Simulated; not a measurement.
**Angle-resolved view of monolayer PrSbTe**

Aim: the bands that angle-resolved photoemission would see on monolayer PrSbTe, and the vacuum level. Spin–orbit coupling is left out of the bands unless a step names it.

Main program and level: unnamed code; DFT, LDA+U, plane-wave PAW, default files, scalar-relativistic.

Most raw output is cut from this account.

In doubt: a part-filled 4f shell, where there is one, can sit in one of many states, so energies may not be the lowest and differences between runs may mislead; derivatives with an open 4f shell can jump between states, which bears on forces and vibrations.

## (1) The structure

It takes space group P4/nmm (No. 129, tetragonal). The conventional cell has a = 4.368 Å, b = 4.368 Å, c = 9.650 Å, α = 90.00°, β = 90.00°, γ = 90.00°. Pr has 5 Te at 3.24 to 3.37 Å and 4 Sb at 3.44 Å nearest. Te has 5 Pr at 3.24 to 3.37 Å nearest. Nearest to Sb lie 4 Sb at 3.09 Å and 4 Pr at 3.44 Å. Farther neighbours and most contacts between anions are not listed.

## (2) The crystal that the slab is cut from

The crystal itself, as given and without relaxation, is the reference for what the surface changes.

Contents of input.yaml:

```yaml
crystal:
  lattice:
    - [4.36819175, 0.0, 0.0]
    - [0.0, 4.36819175, 0.0]
    - [0.0, 0.0, 9.64987136]
  atoms:
    - { symbol: Pr, position: [0.5, 0.0, 0.27524633], spin: 2.0 }
    - { symbol: Pr, position: [0.0, 0.5, 0.72475367], spin: 2.0 }
    - { symbol: Te, position: [0.5, 0.0, 0.62447133] }
    - { symbol: Te, position: [0.0, 0.5, 0.37552867] }
    - { symbol: Sb, position: [0.5, 0.5, 0.0] }
    - { symbol: Sb, position: [0.0, 0.0, 0.0] }
magnetization:
  spin_polarized: true
kpoints:
  mp_grid: { grid: [10, 10, 4] }
scf:
  occupations: { method: fermi_dirac, width: 0.05 }
  n_extra_bands: 12
hamiltonian:
  xc: lda
  pseudopotentials: { kind: paw }
  hubbard:
    projectors: ortho-atomic
    sites: [{ species: Pr, l: f, u_eff: 6 }]
output:
  forces: true
  stress: true
  dos:
    projected: true
    de: 0.05
    e_range: [-30, 12]
    nscf_kmesh: { grid: [12, 12, 6] }
```

Launch:

```console
$ dft run input.yaml --threads 4 --pin off --max-ram 14336MiB --backend cpu --events-out ev --progress --plain --runs-dir out
```

Wall time 2.8 min (4 threads of Arm Neoverse V1, shared host); peak memory 2 GiB.

This step gave:

- free energy: -39835.0428 eV
- energy at zero smearing: -39835.0360 eV
- smearing term TS: 0.01349 eV
- Fermi energy: 10.54 eV
- magnetization: 4.019 μB
- absolute magnetization: 4.207 μB
- site moments: 2.009, 2.009, -0.02465, -0.02465, -0.01228, -0.01228 μB
- symmetry operations: 16
- pressure: -4.219 GPa
- zero of energy: Fermi level
- share of occupied states in no projected shell: 0.0022 of the occupied states in the window
- DOS at the Fermi level: 0.7084 states/eV/cell

Maxima picked by a test of local sharpness, so broad peaks and shoulders can be missing; peaks within 0.45 eV of a curve's cut are left out. Valence peaks, by row:

| photon energy (eV) | binding energy (eV) | height (% of the maximum within 13 eV) | main shell | its share (%) |
| --- | --- | --- | --- | --- |
| 21.2 | 10.15 | 8.19 | Pr 5d | 75.07 |
| 21.2 | 4.05 | 39.04 | Pr 4f | 51.63 |
| 21.2 | 3.25 | 50.96 | Te 5p | 48.89 |
| 21.2 | 1.65 | 100 | Te 5p | 47.42 |
| 100 | 28.5 | 35.37 | Sb 4d | 99.87 |
| 100 | 18.15 | 5.19 | Pr 5p | 89.16 |
| 100 | 4.1 | 100 | Pr 4f | 99.27 |
| 100 | 1.65 | 5.131 | Pr 4f | 44.18 |
| 1487 | 28.5 | 343.9 | Sb 4d | 99.79 |
| 1487 | 18.15 | 100.7 | Pr 5p | 94.36 |
| 1487 | 10.2 | 36.44 | Te 5s | 66.16 |
| 1487 | 4.1 | 100 | Pr 4f | 85.79 |
| 1487 | 1.65 | 65.41 | Te 5p | 55.05 |
| 8048 | 28.5 | 132.1 | Sb 4d | 98.82 |
| 8048 | 18.15 | 207.9 | Pr 5p | 98 |
| 8048 | 10.2 | 100 | Te 5s | 74.34 |
| 8048 | 3.2 | 57.49 | Te 5p | 57.95 |
| 8048 | 1.65 | 97.84 | Te 5p | 65.34 |

Recipe: projected DOS times atomic cross section and asymmetry factor (unpolarised light, 54.7° from the beam), occupied states only, Fermi edge at 77 K, a Lorentzian width of 0.1 eV growing by 0.08 eV per eV of binding energy, and a resolution of 0.2 eV. Curves are cut 10 eV under the photon energy, above any shell that the free atom's threshold puts out of reach, or at the lower edge of the window: 11.2 eV at 21.2 eV, 30 eV at 100 eV, 30 eV at 1486.7 eV and 30 eV at 8047.8 eV. Matrix elements of the solid and inelastic losses aren't modelled, nor non-dipole terms, which matter above 3 keV.

Share of each shell in the spectrum's area (%), by photon energy:

| shell | 21.2 eV | 100 eV | 1486.7 eV | 8047.8 eV |
| --- | --- | --- | --- | --- |
| Pr 5p | 0.0 | 6.1 | 16.7 | 39.0 |
| Pr 5d | 36.4 | 0.5 | 2.2 | 1.4 |
| Pr 4f | 6.1 | 39.1 | 4.5 | 0.4 |
| Te 5s | 0.3 | 1.5 | 2.7 | 9.1 |
| Te 5p | 37.3 | 1.9 | 5.2 | 10.1 |
| Sb 5s | 0.2 | 1.3 | 2.3 | 7.7 |
| Sb 5p | 19.5 | 1.1 | 3.1 | 5.8 |
| Sb 4d | 0.0 | 48.5 | 63.1 | 26.1 |

Cross sections used, in Mb an electron:

| shell | 21.2 eV | 100 eV | 1486.7 eV | 8047.8 eV |
| --- | --- | --- | --- | --- |
| Pr 5p | - | 0.050 | 0.0016 | 4.3e-5 |
| Pr 5d | 2.7 | 0.0097 | 5.3e-4 | 3.8e-6 |
| Pr 4f | 0.48 | 0.89 | 0.0012 | 1.2e-6 |
| Te 5s | 0.034 | 0.042 | 8.4e-4 | 3.3e-5 |
| Te 5p | 1.4 | 0.020 | 6.2e-4 | 1.4e-5 |
| Sb 5s | 0.016 | 0.037 | 7.3e-4 | 2.8e-5 |
| Sb 5p | 0.97 | 0.016 | 5.0e-4 | 1.1e-5 |
| Sb 4d | - | 0.29 | 0.0043 | 2.1e-5 |

At this lattice the functional leaves a pressure of -4.2 GPa, which narrows the bands against the functional's own equilibrium. At the Fermi level the DOS is 0.71 states/eV a cell, and on the broadened curves Te 5p holds 51 % of the total there.

## (3) Relaxation

System of this step: PrSbTe. The cell holds 6 atoms: 2 Te, 2 Pr and 2 Sb. Cell: a = 4.368 Å, b = 4.368 Å, c = 22.248 Å, α = 90.0°, β = 90.0°, γ = 90.0°. It derives from PrSbTe. How the cell was made: sheets cut from a layered crystal; 1 sheet. Regions: L1, 1 atom (1 Te); L2, 1 atom (1 Pr); L3, 2 atoms (2 Sb); rest, 2 atoms (1 Pr and 1 Te). Vacuum lies along c.

Levels and vacuum steps follow bond lengths, so the atoms are relaxed first. A dispersion term is on. Its parameters are those fitted for PBE, a rough choice beside LDA, which binds strongly by itself.

Contents of input.yaml:

```yaml
crystal:
  lattice:
    - [4.36819175, 0.0, 0.0]
    - [0.0, 4.36819175, 0.0]
    - [0.0, 0.0, 22.247606715]
  atoms:
    - { symbol: Te, position: [0.0, 0.5, 0.662885087] }
    - { symbol: Pr, position: [0.5, 0.0, 0.619387749], spin: 2.0 }
    - { symbol: Sb, position: [0.5, 0.5, 0.5] }
    - { symbol: Sb, position: [0.0, 0.0, 0.5] }
    - { symbol: Pr, position: [0.0, 0.5, 0.380612251], spin: 2.0 }
    - { symbol: Te, position: [0.5, 0.0, 0.337114913] }
magnetization:
  spin_polarized: true
kpoints:
  mp_grid: { grid: [8, 8, 1] }
scf:
  occupations: { method: fermi_dirac, width: 0.05 }
  n_extra_bands: 8
hamiltonian:
  xc: lda
  pseudopotentials: { kind: paw }
  dispersion: d3bj
  hubbard:
    projectors: ortho-atomic
    sites: [{ species: Pr, l: f, u_eff: 6 }]
output:
  forces: true
  write_potential: true
  volumetric_format: []
relax:
  f_tol: 0.03
  max_steps: 45
  cell: { fix: [c, alpha, beta] }
```

Wall time 6.2 min (4 threads); peak memory 2.1 GiB; 24 min of CPU time.

Relaxation path:

| step | energy less that of the first step (eV) | largest force component (eV/Å) | pressure (GPa) | volume (Å³) |
| --- | --- | --- | --- | --- |
| 1 | 0.0000 | 0.4608 | -3.13 | 424.51 |
| 2 | -0.5908 | 0.2908 | 0.28 | 384.44 |
| 3 | -0.6054 | 0.0886 | -0.07 | 382.05 |
| 4 | -0.6083 | 0.0080 | -0.02 | 383.50 |
| 5* | -0.6034 | 0.0076 | -0.03 | 383.50 |
| 6 | -0.6063 | 0.0059 | -0.03 | 383.50 |
| 7* | -0.6063 | 0.0059 | -0.03 | 383.50 |

Relaxation steps marked * repeat the geometry before them on a plane-wave basis chosen anew for their cell, so energy and pressure can jump there.

| cell as run | before | after | change |
| --- | --- | --- | --- |
| a (Å) | 4.368 | 4.152 | -5.0 % |
| b (Å) | 4.368 | 4.152 | -5.0 % |

The atoms that moved most (Å, along periodic axes as changes of fractional coordinates times the final cell, across vacuum about the mean position):

| atom | dx | dy | dz | length |
| --- | --- | --- | --- | --- |
| Pr2 | 0.000 | 0.000 | -0.107 | 0.107 |
| Pr5 | 0.000 | 0.000 | 0.107 | 0.107 |
| Te6 | 0.000 | 0.000 | 0.028 | 0.028 |
| Te1 | 0.000 | 0.000 | -0.028 | 0.028 |

Final coordinates:

```xyz
6
Lattice="4.1519 0.0000 0.0000 0.0000 4.1519 0.0000 0.0000 0.0000 22.2476" Properties=species:S:1:pos:R:3
Te    0.0000    2.0759   14.7197
Pr    2.0759    0.0000   13.6727
Sb    2.0759    2.0759   11.1238
Sb    0.0000    0.0000   11.1238
Pr    0.0000    2.0759    8.5749
Te    2.0759    0.0000    7.5279
```

Numbers from this step:

- free energy: -39836.6144 eV
- energy at zero smearing: -39836.6104 eV
- smearing term TS: 0.008012 eV
- Fermi energy: 2.100 eV
- absolute magnetization: 4.241 μB
- site moments: -0.02319, 2.007, -1.15e-8, -1.15e-8, -2.007, 0.02319 μB
- symmetry operations: 8
- pressure: -0.02512 GPa
- gap on the k-mesh: 0.1514 eV
- ionisation potential, upper face: 5.605 eV
- upper vacuum level less the lowest empty level (Kohn–Sham affinity): 5.453 eV
- ionisation potential, lower face: 5.605 eV

The relaxation ends with a largest force component of 0.0059 eV/Å.

## (4) Bands by layer

The main run: bands along the zone's path, the projected DOS and the planar potential.

Contents of input.yaml:

```yaml
crystal:
  lattice:
    - [4.1518539001, 0.0, 0.0]
    - [0.0, 4.1518539001, 0.0]
    - [0.0, 0.0, 22.247606715]
  atoms:
    - { symbol: Te, position: [0.0, 0.5, 0.6616329533] }
    - { symbol: Pr, position: [0.5, 0.0, 0.6145700899], spin: 2.0 }
    - { symbol: Sb, position: [0.5, 0.5, 0.5] }
    - { symbol: Sb, position: [0.0, 0.0, 0.5] }
    - { symbol: Pr, position: [0.0, 0.5, 0.3854299101], spin: 2.0 }
    - { symbol: Te, position: [0.5, 0.0, 0.3383670467] }
magnetization:
  spin_polarized: true
kpoints:
  mp_grid: { grid: [10, 10, 1] }
scf:
  occupations: { method: fermi_dirac, width: 0.05 }
  n_extra_bands: 11
hamiltonian:
  xc: lda
  pseudopotentials: { kind: paw }
  hubbard:
    projectors: ortho-atomic
    sites: [{ species: Pr, l: f, u_eff: 6 }]
output:
  forces: true
  write_potential: true
  volumetric_format: []
  dos:
    projected: true
    de: 0.05
    e_range: [-30, 12]
    method: { smearing: { sigma: 0.15, scheme: gaussian } }
  eigenstates:
    kpoints:
      - [0.5, 0.5, 0.0]
      - [0.475, 0.475, 0.0]
      - [0.45, 0.45, 0.0]
      - [0.425, 0.425, 0.0]
      - [0.4, 0.4, 0.0]
      - [0.375, 0.375, 0.0]
      # [... 40 more points ...]
      - [0.5, 0.42857143, 0.0]
      - [0.5, 0.46428571, 0.0]
    e_range: [-8.0, 4.0]
    unfold:
      supercell_matrix: [[1, 0, 0], [0, 1, 0], [0, 0, 1]]
      layers:
        axis: 3
        edges: [0.158572, 0.442715, 0.442815, 0.557185, 0.557285, 0.841427]
```

The job ended after 2.2 min (4 threads; peak memory 2 GiB; 8.6 min of CPU time).

This step gave:

```yaml
free_energy: -39834.2405 eV
energy_at_zero_smearing: -39834.2342 eV
smearing_term_ts: 0.01258 eV
fermi_energy: 2.135 eV
gap_by_band_count: 0.06590 eV
magnetization: 4.008 μB
absolute_magnetization: 4.205 μB
site_moments: -0.02597, 1.996, -0.01072, -0.01072, 1.996, -0.02597 μB
symmetry_operations: 16
share_of_occupied_states_in_no_projected_shell: 0.0025 of the occupied states in the window
dos_at_the_fermi_level: 1.512 states/eV/cell
```

A(k,E), total, spin up over k along the path and E. Zero: Fermi level.

Ten even steps from '0' (0.0 eV⁻¹) to '9' (9.3 eV⁻¹), each cell a mean:
```
444456566667777798654332454444
000000101200000133000003100000
000000001110001101200011000000
000000001002120000120020000000
000000010000000000033400000000
000001011001210001224444300000
001221234577677543223400133100
443224411552223344321130000344
442211379411211355554444443344
235446531232222333434454311122
666654100011002233000013146776
000022100013342100110001531000
112222344422222222245565442211
666777667899999987777666776666
001100012100000000000000012000
001001200000000000000000002200
121120000000000000000000000231
210000000001110000000000000002
000000000020001000000000000000
000000000100000100000000000000
000000001000000010000000000000
000000010000000010000000000000
```
Columns: k along the path (Å⁻¹) from 0 to 2.58; rows upwards: E (eV) from -7.7 to 2.13.

A(k,E), total, spin dn over k along the path and E. Zero: Fermi level.

Ten even steps from '_' (0.0 eV⁻¹) to '@' (8.3 eV⁻¹), each cell a mean:
```
__________..____::....______..--++..____________==..________
____________..____--__________::..--__________::____________
________________..__....__....____..::______....____________
________________..____..::..________..::____::______________
______________::______________________::====________________
__________..__..........::......__..::--++==++==--__________
____..::::..--====++##@@@@@@##++====::::====____..====..____
====--::--++==..::##**--..::++++==++++--....--________--====
====--::..::**%%@@==__........--++++++**++++++++========++==
++==++**++**==--..::--::::::::==--::++--========++::::::==++
==++++****==..______..______....::==..______..--__--%%%%++==
________::::..________::::----::..__::..______::**--________
____________..::::::::::--..______....--==++==----__________
______..________..::::........::......____________--________
____..________::..________________________________..::______
____..____::..______________________________________::::____
::::::::..______________..____________________________::--::
::..__________________......______________________________::
____________________::______..______________________________
__________________..__________..____________________________
________________::______________..__________________________
______________..________________..__________________________
```
Columns: k along the path (Å⁻¹) from 0 to 2.58; rows upwards: E (eV) from -7.7 to 2.13.

A(k,E), top over k along the path and E. Zero: Fermi level.

Values in eV⁻¹, 12 rows by 16 columns, each cell a mean:
```
1.3 1.3 1.5 1.7 2.4 2.1 1.8 1.9 3.5 2.7 1.5 1.1 1.6 1.7 1.3 1.3
0.1 0.1 0.1 0.2 0.4 1.0 0.8 1.0 0.5 0.6 0.4 0.3 0.6 0.1 0.1 0.1
0.1 0.1 0.1 0.1 0.4 0.2 0.6 0.3 0.1 0.3 1.2 1.0 0.3 0.1 0.1 0.1
0.3 1.6 1.5 1.4 1.8 4.1 5.1 4.6 3.4 1.7 1.6 2.1 1.9 2.1 1.8 0.4
3.3 1.4 1.7 3.6 4.9 2.7 1.2 1.8 2.8 3.8 3.0 2.4 2.2 1.7 1.7 3.3
4.4 4.8 4.4 2.4 0.7 1.2 1.2 1.2 1.5 1.6 1.1 1.6 1.9 2.5 4.2 4.3
0.4 0.4 0.9 1.0 0.9 0.7 0.8 0.7 0.5 0.9 1.6 1.9 2.4 2.2 0.5 0.4
2.0 2.1 2.1 2.1 2.3 2.5 2.6 2.6 2.7 2.5 2.6 2.4 2.1 2.1 2.1 2.0
0.1 0.1 0.2 0.2 0.1 0.1 0.1 0.1 0.1 0.1 0.1 0.1 0.1 0.1 0.3 0.1
0.2 0.1 0.0 0.0 0.0 0.1 0.2 0.1 0.0 0.0 0.0 0.0 0.0 0.0 0.0 0.2
0.0 0.0 0.0 0.0 0.0 0.1 0.0 0.1 0.1 0.0 0.0 0.0 0.0 0.0 0.0 0.0
0.0 0.0 0.0 0.1 0.1 0.0 0.0 0.0 0.1 0.0 0.0 0.0 0.0 0.0 0.0 0.0
```
Columns: k along the path (Å⁻¹) from 0 to 2.58; rows upwards: E (eV) from -7.7 to 2.13.

A(k,E), middle over k along the path and E. Zero: Fermi level.

Values in eV⁻¹, 12 rows by 16 columns, each cell a mean:
```
0.1 0.1 0.3 0.8 0.5 0.9 0.6 0.5 1.4 1.2 0.2 0.2 0.9 0.5 0.1 0.1
0.0 0.0 0.0 0.7 0.9 0.2 0.1 0.2 0.1 1.6 0.9 0.7 1.0 0.0 0.0 0.0
0.0 0.0 0.0 0.4 1.6 0.1 0.1 0.1 0.1 0.3 2.8 2.2 0.1 0.0 0.0 0.0
0.1 0.3 0.4 1.6 1.9 1.1 0.6 0.7 1.3 1.4 2.4 3.5 0.6 0.4 0.3 0.1
2.2 1.3 1.3 1.6 0.8 0.9 0.6 0.6 0.7 2.2 2.3 1.9 1.9 1.4 1.8 2.2
0.5 1.2 1.5 0.4 0.1 1.3 0.3 1.0 2.5 2.2 1.0 1.2 2.8 0.9 0.7 0.5
0.0 0.1 1.5 1.0 1.1 1.8 3.4 3.0 1.2 0.3 0.3 0.5 1.6 1.8 0.1 0.0
0.1 0.8 0.4 0.3 1.9 1.7 1.6 1.4 1.1 0.7 0.4 0.2 0.2 2.6 0.3 0.1
0.6 1.5 1.6 1.7 0.3 0.1 0.1 0.1 0.0 0.0 0.0 0.0 0.0 0.2 3.6 0.4
3.6 1.7 0.4 0.0 0.0 0.9 1.8 1.3 0.0 0.0 0.0 0.0 0.0 0.0 0.3 3.8
0.1 0.0 0.0 0.0 0.6 1.2 0.1 0.7 0.9 0.0 0.0 0.0 0.0 0.0 0.0 0.1
0.0 0.0 0.0 0.8 1.4 0.0 0.0 0.0 1.1 0.3 0.0 0.0 0.0 0.0 0.0 0.0
```
Columns: k along the path (Å⁻¹) from 0 to 2.58; rows upwards: E (eV) from -7.7 to 2.13.

Peaks of A(k,E) at the labelled points: for each region the eleven nearest the zero at most, each over 6 % of that point's highest, and the highest may be left out; weight and spread sum the levels within three half widths or 0.3 eV, so near peaks share levels. Peaks of the spectral function, the first 40 of 65 rows:

| point | weight on | E (eV) | A (1/eV) | weight near the peak | rms spread of levels (eV) |
| --- | --- | --- | --- | --- | --- |
| M | total | -5.54 | 23.95 | 4 | 0.01 |
| M | total | -3.76 | 23.92 | 4 | 0.013 |
| M | total | -2.4 | 25.03 | 8 | 0.069 |
| M | total | -2.32 | 24.27 | 8 | 0.069 |
| M | total | -1.6 | 19.29 | 8 | 0.155 |
| M | total | -1.32 | 25.08 | 6 | 0.13 |
| M | total | 2.12 | 14.51 | 6 | 0.093 |
| M | top | -5.54 | 1.2 | 0.197 | 0.01 |
| M | top | -3.76 | 11.86 | 1.986 | 0.013 |
| M | top | -2.4 | 11.6 | 3.812 | 0.069 |
| M | top | -2.32 | 11.82 | 3.812 | 0.069 |
| M | top | -1.6 | 5.418 | 2.969 | 0.149 |
| M | top | -1.32 | 11.67 | 2.423 | 0.114 |
| M | top | 2.12 | 6.912 | 2.946 | 0.092 |
| M | middle | -5.54 | 21.54 | 3.604 | 0.01 |
| M | middle | -2.42 | 1.913 | 0.375 | 0.035 |
| M | middle | -1.6 | 8.433 | 2.057 | 0.101 |
| M | middle | -1.32 | 1.73 | 1.152 | 0.11 |
| Γ | total | -2.14 | 11.04 | 2 | 0.021 |
| Γ | total | -1.5 | 9.488 | 2 | 0.032 |
| Γ | total | -1.46 | 9.516 | 2 | 0.032 |
| Γ | total | -1.02 | 7.769 | 2 | 0.086 |
| Γ | total | -0.84 | 8.728 | 8 | 0.153 |
| Γ | total | -0.62 | 32.37 | 9 | 0.094 |
| Γ | total | -0.56 | 30.31 | 9 | 0.094 |
| Γ | total | 0.42 | 6.68 | 2 | 0.124 |
| Γ | total | 0.68 | 6.783 | 2 | 0.124 |
| Γ | total | 2.16 | 25.46 | 9 | 0.079 |
| Γ | top | -2.14 | 5.324 | 0.971 | 0.021 |
| Γ | top | -1.5 | 3.642 | 0.763 | 0.032 |
| Γ | top | -1.46 | 3.652 | 0.763 | 0.032 |
| Γ | top | -1.02 | 3.132 | 0.782 | 0.086 |
| Γ | top | -0.84 | 3.593 | 3.737 | 0.145 |
| Γ | top | -0.62 | 15.87 | 4.321 | 0.088 |
| Γ | top | -0.56 | 14.89 | 4.321 | 0.088 |
| Γ | top | 0.42 | 3.122 | 0.937 | 0.124 |
| Γ | top | 0.68 | 3.176 | 0.937 | 0.124 |
| Γ | top | 2.16 | 11.58 | 3.902 | 0.077 |
| Γ | middle | -3.92 | 4.049 | 1.427 | 0.066 |
| Γ | middle | -3.8 | 5.424 | 1.427 | 0.066 |

[end of part 1 of 2]

[Logs are printed without paths, hosts, clocks, repeated set-up lines and the standing remarks that a program may print on its own settings, such as how far it seeks lower states.]

[Hosts, paths, dates, database ids (printed as entryN), source tags and the programs' standing remarks are cut or masked in the printed files.]

[Maps of the electrostatic potential energy from the program leave out the sawtooth potential of an applied field or a dipole correction, so their vacuum need not be flat; work functions include it.]
